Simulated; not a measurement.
## Electron–phonon scattering in TaS2 (R-3m)

How good a conductor is TaS2 (R-3m) when only phonons scatter, and how much computing does the answer need?

Calculated with an electronic-structure code; DFT PBEsol, scalar-relativistic, plane waves, PAW.

Most raw output is cut from this account.

## 1. Set-up

Symmetry: R-3m, No. 166, trigonal system. Conventional cell: a = 3.320 Å, b = 3.320 Å, c = 18.290 Å, α = 90.00°, β = 90.00°, γ = 120.00°. Nearest to Ta lie 6 S at 2.45 Å. Nearest to S lie 3 Ta at 2.45 Å. Farther neighbours and most contacts between anions are not listed.

## 2. Relaxation

The structure is brought to rest under this functional.

input.yaml reads:

```yaml
crystal:
  lattice:
    - [1.66, 0.9584014469, 6.0966666667]
    - [-1.66, 0.9584014469, 6.0966666667]
    - [0.0, -1.9168028937, 6.0966666667]
  atoms:
    - { symbol: Ta, position: [0.0, 0.0, 0.0] }
    - { symbol: S, position: [0.25, 0.25, 0.25] }
    - { symbol: S, position: [0.75, 0.75, 0.75] }
kpoints:
  mp_grid: { grid: [12, 12, 12] }
hamiltonian:
  xc: pbesol
scf:
  occupations: { method: gaussian, width: 0.1 }
output:
  forces: true
  stress: true
  eigenvalues: true
  write_density: true
  write_potential: true
  elf: true
  volumetric_format: npy
relax:
  adjacent_minimum: "off"
  f_tol: 0.005
  max_steps: 80
  cell: { stress_tol: 0.05 }
```

On the command line:

```sh
$ dft run input.yaml --threads 4 --pin off --max-ram 10240MiB --backend cpu --events-out ev --progress --plain --runs-dir out
```

It took 13 s on 4 threads of Arm Neoverse V2, shared host; peak memory 0.49 GiB; 48 s of CPU time.

This run has no spin polarisation although its electron count is odd.

Relaxation path:

| step | energy less that of the first step (eV) | largest force component (eV/Å) | pressure (GPa) | volume (Å³) |
| --- | --- | --- | --- | --- |
| 1 | 0.0000 | 0.2251 | 1.34 | 58.20 |
| 2 | -0.0016 | 0.1501 | -0.48 | 58.21 |
| 3 | -0.0033 | 0.0044 | -0.06 | 58.63 |
| 4 | -0.0034 | 0.0014 | 0.02 | 58.65 |
| 5* | -0.0034 | 0.0014 | 0.02 | 58.65 |

Relaxation steps marked * repeat the geometry before them on a plane-wave basis chosen anew for their cell, so energy and pressure can jump there.

The run keeps the 12 symmetry operations that it works with, so distortions that break them were not tested.

| conventional cell, symmetrised | before | after | change |
| --- | --- | --- | --- |
| a (Å) | 3.320 | 3.320 | +0.0 % |
| b (Å) | 3.320 | 3.320 | +0.0 % |
| c (Å) | 18.290 | 18.426 | +0.7 % |
| volume (Å³/atom) | 19.40 | 19.55 | +0.8 % |

Final coordinates:

```xyz
3
Lattice="1.6602 0.9585 6.1420 -1.6602 0.9585 6.1420 0.0000 -1.9171 6.1420" Properties=species:S:1:pos:R:3 pbc="T T T"
Ta    0.0000    0.0000    0.0000
S     0.0000    0.0000    4.6039
S     0.0000    0.0000   13.8222
```

This step gave:

* pressure: 0.01834 GPa
* volume per atom: 19.55 Å³
* metallic on mesh: yes
* gap on the k-mesh: 0 eV

Electrostatic potential energy in the ac plane of the conventional cell at fractional y = 0.000, with atoms of Ta and S within 0.2 Å of it. With pseudopotentials it is smooth inside the atoms' cores, unlike the true potential.

Ten even steps from '_' (-30 eV) to '@' (15 eV), each cell a mean:
```
____..--**%%%%%%%%##++::..__
####%%%%%%%%%%%%%%%%%%%%####
@@@@@@@@@@%%%%%%%%@@@@@@@@@@
@@@@@@@@@@@@@@@@@@@@@@@@@@@@
##%%%%@@@@@@@@@@@@@@@@@@%%##
......++%%@@@@@@@@@@##==....
....--++##%%%%%%%%%%##++::..
%%%%%%%%##**++++****##%%%%%%
@@@@@@%%####******##%%%%@@@@
@@@@@@@@%%%%######%%%%@@@@@@
@@@@@@@@@@%%%%%%%%@@@@@@@@@@
@@@@@@@@@@@@@@@@@@@@@@@@@@@@
@@@@@@@@@@@@@@@@@@@@@@@@@@@@
@@@@@@@@@@%%%%%%%%%%@@@@@@@@
@@@@@@@@%%%%######%%%%@@@@@@
@@@@%%%%##**++++****##%%@@@@
####%%%%####******####%%####
......++##%%@@@@%%%%##--....
....--**%%@@@@@@@@@@%%++::..
%%@@@@@@@@@@@@@@@@@@@@@@@@@@
@@@@@@@@@@@@@@@@@@@@@@@@@@@@
@@@@@@@@@@%%%%%%%%%%@@@@@@@@
++****##%%%%%%%%%%%%%%##**++
______::++##%%%%%%##==..____
```
Columns run along a (3.3 Å; values clipped at the 3rd and 97th percentile), rows up along c (18.4 Å), edges of the conventional cell, whose origin can differ from the input's. Atoms in or near the plane, at fractional coordinates: Ta at (0.00, 0.00), S at (0.00, 0.25), S at (0.00, 0.75).

Valence density in the ac plane of the conventional cell at fractional y = 0.000, with atoms of Ta and S within 0.2 Å of it. It is the smooth field of the valence electrons, not physical close to the nuclei.

Ten steps, logarithmic in the rise over the least value, from '0' (0.0 e/Å³) to '9' (3.9 e/Å³), each cell a mean:
```
99875444446799
54444555554444
12233444443222
11111112111111
55432110123345
66765322345676
66765443445676
55444555544445
23334555554332
22334556554322
11123445443211
00001122211000
00011222221100
11234455543221
22334555554322
33334556554333
55554455544555
66765433446676
66664322245666
44322100012334
11111222221111
22234455544322
66554555554556
99985444446899
```
Columns run along a (3.3 Å), rows up along c (18.4 Å), edges of the conventional cell, whose origin can differ from the input's. Atoms in or near the plane, at fractional coordinates: Ta at (0.00, 0.00), S at (0.00, 0.25), S at (0.00, 0.75).

ELF in the ac plane of the conventional cell at fractional y = 0.000, with atoms of Ta and S within 0.2 Å of it. It is the smooth field of the valence electrons, not physical close to the nuclei.

Ten even steps from '0' (0.01) to '9' (0.84), each cell a mean:
```
56643345433566
22346888875322
01246788875311
11111233321011
99864100025789
46998521379985
46897522368985
66542222223456
22222333322222
01246888876310
00136889875210
00001222221000
00012344432000
00146899985310
01245777765311
22222223222222
77653222224567
35898532369974
68998521269997
87653100013577
00012345432100
11246889876421
33335788865333
46753234323675
```
Columns run along a (3.3 Å), rows up along c (18.4 Å), edges of the conventional cell, whose origin can differ from the input's. Atoms in or near the plane, at fractional coordinates: Ta at (0.00, 0.00), S at (0.00, 0.25), S at (0.00, 0.75).

The largest force is now 0.0014 eV/Å and the largest stress component 0.035 GPa.

## 3. Relaxing tightly for phonons

Residual forces and stress shift phonon frequencies, so the cell is relaxed again, with tight thresholds and the mesh and smearing of this input.

input.yaml reads:

```yaml
crystal:
  lattice:
    - [1.6602276898, 0.9585329036, 6.1420441682]
    - [-1.6602276898, 0.9585329036, 6.1420441682]
    - [0.0, -1.9170658072, 6.1420441682]
  atoms:
    - { symbol: Ta, position: [0.0, 0.0, 0.0] }
    - { symbol: S, position: [0.2498564502, 0.2498564502, 0.2498564502] }
    - { symbol: S, position: [0.7501435498, 0.7501435498, 0.7501435498] }
kpoints:
  mp_grid: { grid: [9, 9, 9] }
hamiltonian:
  xc: pbesol
scf:
  occupations: { method: methfessel_paxton, width: 0.2 }
output:
  forces: true
  stress: true
  eigenvalues: true
relax:
  adjacent_minimum: "off"
  f_tol: 0.001
  max_steps: 60
  cell: { stress_tol: 0.01 }
```

It took 4.1 s on 4 threads; peak memory 0.41 GiB; 15 s of CPU time.

Little changed from the start: no atom moved by 0.005 Å and no cell edge by 0.1 %.

This step gave:

```
pressure : -0.005422 GPa
```

The largest force is now 5.3e-6 eV/Å and the largest stress component 0.0071 GPa, small enough for phonons.

## 4. Lattice stability: q 2×2×2, k 6×6×6

Before any scattering is computed, the phonons show whether the structure is a minimum.

input.yaml reads:

```yaml
crystal:
  lattice:
    - [1.6604594015, 0.9586666824, 6.1395837912]
    - [-1.6604594015, 0.9586666824, 6.1395837912]
    - [0.0, -1.9173333648, 6.1395837912]
  atoms:
    - { symbol: Ta, position: [0.0, 0.0, 0.0] }
    - { symbol: S, position: [0.2497989852, 0.2497989852, 0.2497989852] }
    - { symbol: S, position: [0.7502010148, 0.7502010148, 0.7502010148] }
kpoints:
  mp_grid: { grid: [6, 6, 6] }
hamiltonian:
  xc: pbesol
scf:
  occupations: { method: methfessel_paxton, width: 0.2 }
output:
  eigenvalues: true
phonons:
  method: dfpt
  qmesh: [2, 2, 2]
  temperatures: { t_max: 1000, t_step: 50 }
  qpath:
    path:
      - [[0.0, 0.0, 0.0], [0.5, 0.5, 0.5], [0.81707911, 0.18292089, 0.5]]
      - [[0.5, -0.18292089, 0.18292089], [0.5, 0.0, 0.0], [0.0, 0.0, 0.0], [0.34146044, -0.34146044, 0.0]]
      - [[0.65853956, 0.0, 0.34146044], [0.5, 0.0, 0.5], [0.0, 0.0, 0.0]]
    npoints: 10
```

Wall time 51 s (4 threads); peak memory 0.76 GiB; 3.3 min of CPU time.

This step gave:

```
zero point energy                                                              : 0.1272 eV/cell
share of imaginary modes in the plain interpolation between solved wavevectors : 0
highest frequency, solved or plainly interpolated                              : 384.1 cm⁻¹
Debye temperature (second moment)                                              : 466 K
```

Solved on the 2×2×2 mesh alone; all other wavevectors are interpolated. The phonon branches at the labelled points (cm⁻¹):

| point | branch 1 | branch 2 | branch 3 | branch 4 | branch 5 | branch 6 | branch 7 | branch 8 | branch 9 |
| --- | --- | --- | --- | --- | --- | --- | --- | --- | --- |
| Γ | 0 | 0 | 0 | 175 | 175 | 246 | 246 | 354 | 382 |
| halfway | 6 | 6 | 21 | 175 | 175 | 245 | 245 | 355 | 383 |
| T | 8 | 8 | 29 | 175 | 175 | 244 | 244 | 355 | 384 |
| halfway | 56 | 93 | 104 | 236 | 249 | 273 | 286 | 345 | 354 |
| H2 | 91 | 120 | 120 | 294 | 296 | 303 | 312 | 331 | 333 |
| jump to H0 | 91 | 120 | 120 | 294 | 296 | 303 | 312 | 331 | 333 |
| halfway | 90 | 115 | 122 | 273 | 286 | 303 | 317 | 337 | 340 |
| L | 88 | 107 | 122 | 250 | 276 | 301 | 316 | 346 | 348 |
| halfway | 52 | 86 | 104 | 225 | 250 | 252 | 289 | 347 | 357 |
| Γ | 0 | 0 | 0 | 175 | 175 | 246 | 246 | 354 | 382 |
| halfway | 62 | 99 | 108 | 241 | 254 | 279 | 291 | 345 | 348 |
| S0 | 91 | 120 | 120 | 296 | 297 | 302 | 311 | 332 | 333 |
| jump to S2 | 91 | 120 | 120 | 296 | 297 | 302 | 311 | 332 | 333 |
| halfway | 88 | 113 | 118 | 269 | 281 | 306 | 316 | 339 | 341 |
| F | 87 | 106 | 117 | 252 | 272 | 306 | 313 | 346 | 347 |
| halfway | 52 | 86 | 102 | 224 | 250 | 254 | 289 | 346 | 358 |
| Γ | 0 | 0 | 0 | 175 | 175 | 246 | 246 | 354 | 382 |

Lowest modes at the softest wavevector of the mesh. Modes at q = (0.500, 0.500, 0.500), with each element's share of the kinetic energy:

| mode | frequency (cm⁻¹) | Ta % | S % |
| --- | --- | --- | --- |
| 1 | 8.5 | 75 | 25 |
| 2 | 8.5 | 75 | 25 |
| 3 | 29.4 | 75 | 25 |
| 4 | 174.9 | 25 | 75 |
| 5 | 174.9 | 25 | 75 |
| 6 | 244.3 | 0 | 100 |

Displacements in mode 1 (8.5 cm⁻¹), the largest set to 1, in the home cell:
```
Ta1  0.00  1.00  0.00
S2   0.00 -0.97  0.00
S3   0.00  0.97  0.00
```

Displacements in mode 6 (244.3 cm⁻¹), the largest set to 1, in the home cell (x, y, z of the real part, then of the imaginary part):
```
Ta1  0.00  0.00  0.00  0.00  0.00  0.00
S2  -1.00 -0.67  0.00 -0.06  0.10  0.00
S3  -1.00 -0.67  0.00 -0.06  0.10  0.00
```

Among the solved wavevectors the lowest mode, translations apart, is 8.5 cm⁻¹, so these are real on this k mesh.

## 5. Resistivity: q 2×2×2, k 6×6×6, scattering 8×8×8

A first run on coarse meshes.

Changes to input.yaml since step 4:

```diff
@@ -27 +27,6 @@
     npoints: 10
+  electrical_resistivity:
+    mesh: [8, 8, 8]
+    temperatures: [20.0, 50.0, 77.0, 100.0, 150.0, 200.0, 300.0, 400.0, 600.0, 800.0]
+  superconductivity: { mesh: [8, 8, 8], eliashberg_equations: false }
+  electron_occupations: "off"
```

Elapsed: 76 s, on 4 threads; peak memory 0.88 GiB; 4.9 min of CPU time.

This step gave:

```
resistivity at 300 K                 : 139.3 μΩ cm, mean of the axes
coupling constant λ                  : 0.7687
density of states at the Fermi level : 0.7748 states/eV a spin and cell
log mean phonon energy ħω_log        : 14.89 meV
transport coupling constant λ_tr     : 1.102, 1.102, 0.7856 (xx, yy, zz)
Drude plasma energy                  : 5.341, 5.341, 1.629 eV (xx, yy, zz)
resistivity times mean free path     : 10.24, 10.24, 80.46 × 10⁻¹⁶ Ω m² (xx, yy, zz)
second-moment phonon energy ħω₂      : 21.87 meV
```

The Eliashberg function α²F has structure finer than the step of the table below, so its rows give means over 1 meV, whole bins alone (the curve runs from 0.186 to 47.4 meV). Peaks (meV: height): α²F 14.3: 1.07, 31.4: 0.526, 39.3: 0.323, 43.0: 0.655; α²F tr 14.3: 1.62, 31.4: 0.578, 42.6: 0.700.

Eliashberg function α²F against phonon energy; means over each step:

| phonon energy (meV) | α²F | α²F tr |
| --- | --- | --- |
| 1 | 0.00223 | 8.1e-4 |
| 2 | 0.00946 | 0.00446 |
| 3 | 0.0146 | 0.00800 |
| 4 | 0.0172 | 0.0105 |
| 5 | 0.0215 | 0.0156 |
| 6 | 0.0244 | 0.0212 |
| 7 | 0.0315 | 0.0294 |
| 8 | 0.0460 | 0.0450 |
| 9 | 0.0854 | 0.0996 |
| 10 | 0.153 | 0.210 |
| 11 | 0.248 | 0.367 |
| 12 | 0.376 | 0.609 |
| 13 | 0.743 | 1.14 |
| 14 | 0.988 | 1.49 |
| 15 | 0.445 | 0.621 |
| 16 | 0 | 0 |
| 17 | 0 | 0 |
| 18 | 0 | 0 |
| 19 | 0 | 0 |
| 20 | 0 | 0 |
| 21 | 4.2e-5 | 3.7e-5 |
| 22 | 0.00497 | 0.00403 |
| 23 | 0.0323 | 0.0249 |
| 24 | 0.0572 | 0.0408 |
| 25 | 0.0669 | 0.0498 |
| 26 | 0.0686 | 0.0596 |
| 27 | 0.0732 | 0.0729 |
| 28 | 0.0772 | 0.0856 |
| 29 | 0.0834 | 0.101 |
| 30 | 0.126 | 0.153 |
| 31 | 0.358 | 0.395 |
| 32 | 0.399 | 0.438 |
| 33 | 0.267 | 0.303 |
| 34 | 0.221 | 0.256 |
| 35 | 0.185 | 0.208 |
| 36 | 0.153 | 0.175 |
| 37 | 0.150 | 0.175 |
| 38 | 0.143 | 0.158 |
| 39 | 0.210 | 0.199 |
| 40 | 0.0490 | 0.0484 |
| 41 | 0.0786 | 0.0772 |
| 42 | 0.456 | 0.512 |
| 43 | 0.521 | 0.538 |
| 44 | 0.145 | 0.128 |
| 45 | 0.0338 | 0.0444 |
| 46 | 0.0254 | 0.0383 |

Some states were left unconverged by the eigensolver. By its own test the run is not converged in the mesh. λ = 0.769 and 139 μΩ cm at 300 K. The run's own test puts 32 % between its two finest meshes on the component of the resistivity at 300 K that moves most, so it is not converged. By the run's own test λ moves by 59 % between its two finest scattering meshes.

## 6. Electron–phonon run: q 3×3×3, k 9×9×9, scattering 12×12×12

The next rung changes the q mesh, which sets the reach of the force constants and couplings; the k mesh of the density and its response; the scattering mesh, which samples the Fermi surface.

input.yaml, the sections that differ from step 5:

```yaml
kpoints:
  mp_grid: { grid: [9, 9, 9] }
phonons:
  method: dfpt
  qmesh: [3, 3, 3]
  temperatures: { t_max: 1000, t_step: 50 }
  qpath:
    path:
      - [[0.0, 0.0, 0.0], [0.5, 0.5, 0.5], [0.81707911, 0.18292089, 0.5]]
      - [[0.5, -0.18292089, 0.18292089], [0.5, 0.0, 0.0], [0.0, 0.0, 0.0], [0.34146044, -0.34146044, 0.0]]
      - [[0.65853956, 0.0, 0.34146044], [0.5, 0.0, 0.5], [0.0, 0.0, 0.0]]
    npoints: 10
  electrical_resistivity:
    mesh: [12, 12, 12]
    temperatures: [20.0, 50.0, 77.0, 100.0, 150.0, 200.0, 300.0, 400.0, 600.0, 800.0]
  superconductivity: { mesh: [12, 12, 12] }
# crystal, hamiltonian, scf, output: as in step 5
```

It took 8.5 min on 4 threads; peak memory 2 GiB.

The run ended with an error.

The program's message: “electrical resistivity: the mode of lowest frequency at the wavevector [0.0000, -0.5000, -0.5000] is imaginary, -39.74 cm⁻¹ (written negative): the force constants describe an unstable lattice; relax …”

The run stops because a mode is imaginary on the scattering mesh, where no scattering rate is defined; denser k meshes, other smearings and, between solved wavevectors, finer q meshes show whether the instability is real.

(Continued in part 2 of 3.)

[Logs are printed without paths, hosts, clocks, repeated set-up lines and the standing remarks that a program may print on its own settings, such as how far it seeks lower states.]

[Hosts, paths, dates, database ids (printed as entryN), source tags and the programs' standing remarks are cut or masked in the printed files.]
